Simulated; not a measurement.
# KNi2S2 (I4/mmm): phonons up a ladder of methods, part 2 of 2

Which level is worth its cost for the vibrations of KNi2S2 (I4/mmm)?

DFT PBEsol, scalar-relativistic, plane waves, PAW; PAW set soft_1 (the session's first sound run).

So far. Step 4 (Relaxing to small forces for the phonons): The largest force component left is 0.12 meV/Å and the pressure is 0.002 GPa, within the tolerances set. The cell now holds 17.16 Å³/atom. Step 5 (Phonons at this level, level PBEsol, PAW; PAW set soft …): Acoustic zeros apart, the lowest mode solved is real, 86.2 cm⁻¹. The relaxed cell has a = 3.741, c = 12.262 Å (conventional setting).

### Step 6. Relaxation at the next level

LDA is the simplest rung. It overbinds, so a smaller cell is to be expected. The cell is relaxed at this level first, starting from the base cell; the level goes from PBEsol, PAW; PAW set soft_1 to LDA, PAW; PAW set soft_1.

This step: DFT LDA, scalar-relativistic, plane waves, PAW; PAW set soft_1.

The input, input.yaml:

```yaml
crystal:
  lattice:
    - [-1.8706658599, 1.8706658599, 6.1310969222]
    - [1.8706658599, -1.8706658599, 6.1310969222]
    - [1.8706658599, 1.8706658599, -6.1310969222]
  atoms:
    - { symbol: K, position: [0.0, 0.0, 0.0] }
    - { symbol: Ni, position: [0.75, 0.25, 0.5] }
    - { symbol: Ni, position: [0.25, 0.75, 0.5] }
    - { symbol: S, position: [0.3480838478, 0.3480838478, 0.0] }
    - { symbol: S, position: [0.6519161522, 0.6519161522, 0.0] }
kpoints:
  mp_grid: { grid: [16, 16, 16] }
hamiltonian:
  xc: lda
  pseudopotentials: { kind: paw, paw: { folder: soft_1 }, xc_functional: pbe }
scf:
  occupations: { method: methfessel_paxton, width: 0.2 }
output:
  forces: true
  stress: true
  eigenvalues: true
relax:
  adjacent_minimum: "off"
  f_tol: 0.001
  max_steps: 60
  cell: { stress_tol: 0.01 }
```

Run with:

```
> dft run input.yaml --threads 16 --pin off --max-ram 61440MiB --backend cuda --events-out ev --progress --plain --runs-dir out --max-vram 78GiB
```

Numbers of over 12 decimals in the logs are rounded to 6 here.

The program printed:

```text
[...]
Crystal: 5 atoms, lattice volume = 85.820 Å³
Basis set: ecut = 420 eV, 1649 PW (Γ), FFT grids on a1+a3, a2+a3, a3
Bands: 35, of which v1, the nominal top of the filled ones, is band 29 counted from 1 (28 counted from 0)
Symmetry: 16 space group operations
[...]
k-points: 349 of 4096
[...]
--- Relaxed structure (6 steps of the walk, 6 accepted, 2 SCFs on fresh bases) ---
[...]
cell:  # Å, volume = 81.8134 Å³
    - [-1.847157, 1.847157, 5.994553]
    - [1.847157, -1.847157, 5.994553]
    - [1.847157, 1.847157, -5.994553]
  atoms:
    - { symbol: K, position: [0, 0, 0] }
    - { symbol: Ni, position: [0.75, 0.25, 0.5] }
    - { symbol: Ni, position: [0.25, 0.75, 0.5] }
    - { symbol: S, position: [0.349844, 0.349844, 0] }
    - { symbol: S, position: [0.650156, 0.650156, 0] }
[key lines of the parts left out:]
SCF converged after 10 iterations
Free energy (F): -14785.629597 eV
Fermi energy:    10.450913 eV
P = ⅓ Tr σ = -0.0023 GPa (-0.023 kbar)
```

Wall time 13 s (1 × NVIDIA GB200 with 16 threads of Arm Neoverse V2, shared host); peak memory 1.2 GiB; 83 s of CPU time.

Step by step:

```tsv
step	energy less that of the first step (eV)	largest force component (eV/Å)	pressure (GPa)	volume (Å³)
1	0.0000	0.2553	-3.40	85.82
2	-0.0322	0.1916	-1.57	83.09
3	-0.0391	0.0222	0.17	81.70
4	-0.0392	0.0007	0.00	81.83
5	-0.0381	0.0004	-0.01	81.83
6	-0.0381	0.0004	-0.01	81.83
7	-0.0381	0.0001	0.00	81.81
8*	-0.0381	0.0001	0.00	81.81
```

Relaxation steps marked * repeat the geometry before them on a plane-wave basis chosen anew for their cell, so energy and pressure can jump there. The log counts 2 steps on a newly chosen plane-wave basis, not all of them marked here; energy and pressure can jump at such steps.

Forces are held to the 16 operations that the run works with; a distortion that breaks them can't arise in this run.

```tsv
conventional cell, symmetrised	before	after	change
a (Å)	3.741	3.694	-1.3 %
b (Å)	3.741	3.694	-1.3 %
c (Å)	12.262	11.989	-2.2 %
volume (Å³/atom)	17.16	16.36	-4.7 %
```

The atoms that moved most (Å, as changes of fractional coordinates times the final cell):

```tsv
atom	dx	dy	dz	length
S4	0.000	0.000	0.021	0.021
S5	0.000	0.000	-0.021	0.021
```

Final coordinates:

```xyz
5
Lattice="-1.8472 1.8472 5.9946 1.8472 -1.8472 5.9946 1.8472 1.8472 -5.9946" Properties=species:S:1:pos:R:3 pbc="T T T"
K     0.0000    0.0000    0.0000
Ni    0.0000    1.8472    2.9973
Ni    1.8472    0.0000    2.9973
S     0.0000    0.0000    4.1943
S     0.0000    0.0000    7.7948
```

Numbers from this step:

```yaml
pressure: -0.002318 GPa
volume_per_atom: 16.36 Å³
```

The volume is 16.36 Å³/atom, -4.7 % against the base level.

### Step 7. Phonons at this level, level LDA, PAW; PAW set soft 1

Phonons at this level's own cell.

input.yaml, the sections that differ from step 6:

```yaml
crystal:
  lattice:
    - [-1.8471565579, 1.8471565579, 5.9945531537]
    - [1.8471565579, -1.8471565579, 5.9945531537]
    - [1.8471565579, 1.8471565579, -5.9945531537]
  atoms:
    - { symbol: K, position: [0.0, 0.0, 0.0] }
    - { symbol: Ni, position: [0.75, 0.25, 0.5] }
    - { symbol: Ni, position: [0.25, 0.75, 0.5] }
    - { symbol: S, position: [0.3498442858, 0.3498442858, 0.0] }
    - { symbol: S, position: [0.6501557142, 0.6501557142, 0.0] }
output:
  eigenvalues: true
phonons:
  method: dfpt
# kpoints, hamiltonian, scf: as in step 6
# relax: removed
```

The program printed:

```text
[...]
GPU FFT provider: cuFFT
GPU libraries: cuBLAS 13.8.1, cuFFT 12.4.0, cuSOLVER 12.3.2
[...]
Crystal: 5 atoms, lattice volume = 81.813 Å³
Basis set: ecut = 420 eV, 1593 PW (Γ), exchange–correlation on 90×90×90 points (8 copies of the dense FFT grid, shifted against one another)
Bands: 35, of which v1, the nominal top of the filled ones, is band 29 counted from 1 (28 counted from 0)
[...]
k-point 2: bands = [... 25 lower, 8.9717, 9.9374, 10.8465, 10.9000, 11.2350, 13.7163, 14.3894, 15.1213, ... 2 higher]
  k-point 620: bands = [... 25 lower, 9.3117, 9.7695, 9.8125, 11.4224, 11.4224, 13.5226, 13.5492, 14.5342, ... 2 higher]
[...]
ASR residual: 6.206e-6 → 0.000e0 eV/Å²; symmetrization residual: 1.721e-10 eV/Å²
  ASR residual per site (eV/Å²): 5.64e-6 3.53e-6 3.53e-6 6.21e-6 6.21e-6
[...]
[key lines of the parts left out:]
SCF converged after 15 iterations
Free energy (F): -14785.629598 eV
Fermi energy:    10.450913 eV
```

The job ended after 20 s (1 × NVIDIA GB200 with 16 threads; peak memory 6.4 GiB; 2 min of CPU time).

Numbers from this step:

| Quantity | Value |
| --- | --- |
| sum-rule residual before enforcement | 6.21e-6 eV/Å² |
| highest optical mode at the zone centre (no LO-TO term) | 332.5 cm⁻¹ |
| lowest optical zone-centre mode | 94.61 cm⁻¹ |

Patterns of degenerate modes are one choice out of their space. Modes at Γ, with each element's share of the kinetic energy:

```tsv
mode	frequency (cm⁻¹)	symmetry	K %	Ni %	S %
1	0.0	acoustic	18	53	29
2	0.0	acoustic	18	53	29
3	0.0	acoustic	18	53	29
4	94.6	Eg	0	67	33
5	94.6	Eg	0	67	33
6	121.9	Eu	81	16	3
7	121.9	Eu	81	16	3
8	132.4	B1g	0	100	0
9	152.8	A2u	82	13	5
10	302.7	Eg	0	33	67
11	302.7	Eg	0	33	67
12	306.2	A2u	0	34	66
13	307.5	Eu	1	31	68
14	307.5	Eu	1	31	68
15	332.5	A1g	0	0	100
```

The highest optical mode at the zone centre (no LO-TO term) is 332.5 cm⁻¹, +16.5 cm⁻¹ against the base run, at a volume -4.7 % from the base. Acoustic zeros apart, the lowest mode solved is real, 94.6 cm⁻¹.

### Step 8. Results

- highest optical mode at the zone centre (no LO-TO term), PBEsol, PAW; PAW set soft_1: 316 cm⁻¹
- highest optical mode at the zone centre (no LO-TO term), LDA, PAW; PAW set soft_1: 332 cm⁻¹

Across the rungs the highest optical mode at the zone centre (no LO-TO term) spans 316 cm⁻¹ (PBEsol, PAW; PAW set soft_1) to 332 cm⁻¹ (LDA, PAW; PAW set soft_1), a spread of 5.2 % of the base value, while the cell spans 16.36 (LDA, PAW; PAW set soft_1) to 17.16 Å³/atom (PBEsol, PAW; PAW set soft_1). The lowest optical mode at Γ spans 86 cm⁻¹ (PBEsol, PAW; PAW set soft_1) to 95 cm⁻¹ (LDA, PAW; PAW set soft_1). Some magnetic starts kept moments in single points, but the one carried on lost them, and the others were not relaxed, so the runs shown are non-magnetic; if the real compound is magnetic, its cell and modes can differ much. With no gap, or one that is small against the smearing, the frequencies hang on the k mesh and the smearing, most of all near Kohn anomalies. The phonon runs are without spin polarisation, although the cell has an odd electron count. The PAW files were made for PBE and serve the other functionals too. A phonon run warned that its eigensolver left some bands unconverged in a pass. These are harmonic frequencies at zero temperature: anharmonic shifts, linewidths and thermal expansion are left out.

[Logs are printed without paths, hosts, clocks, repeated set-up lines and the standing remarks that a program may print on its own settings, such as how far it seeks lower states.]

[Hosts, paths, dates, database ids (printed as entryN), source tags and the programs' standing remarks are cut or masked in the printed files.]
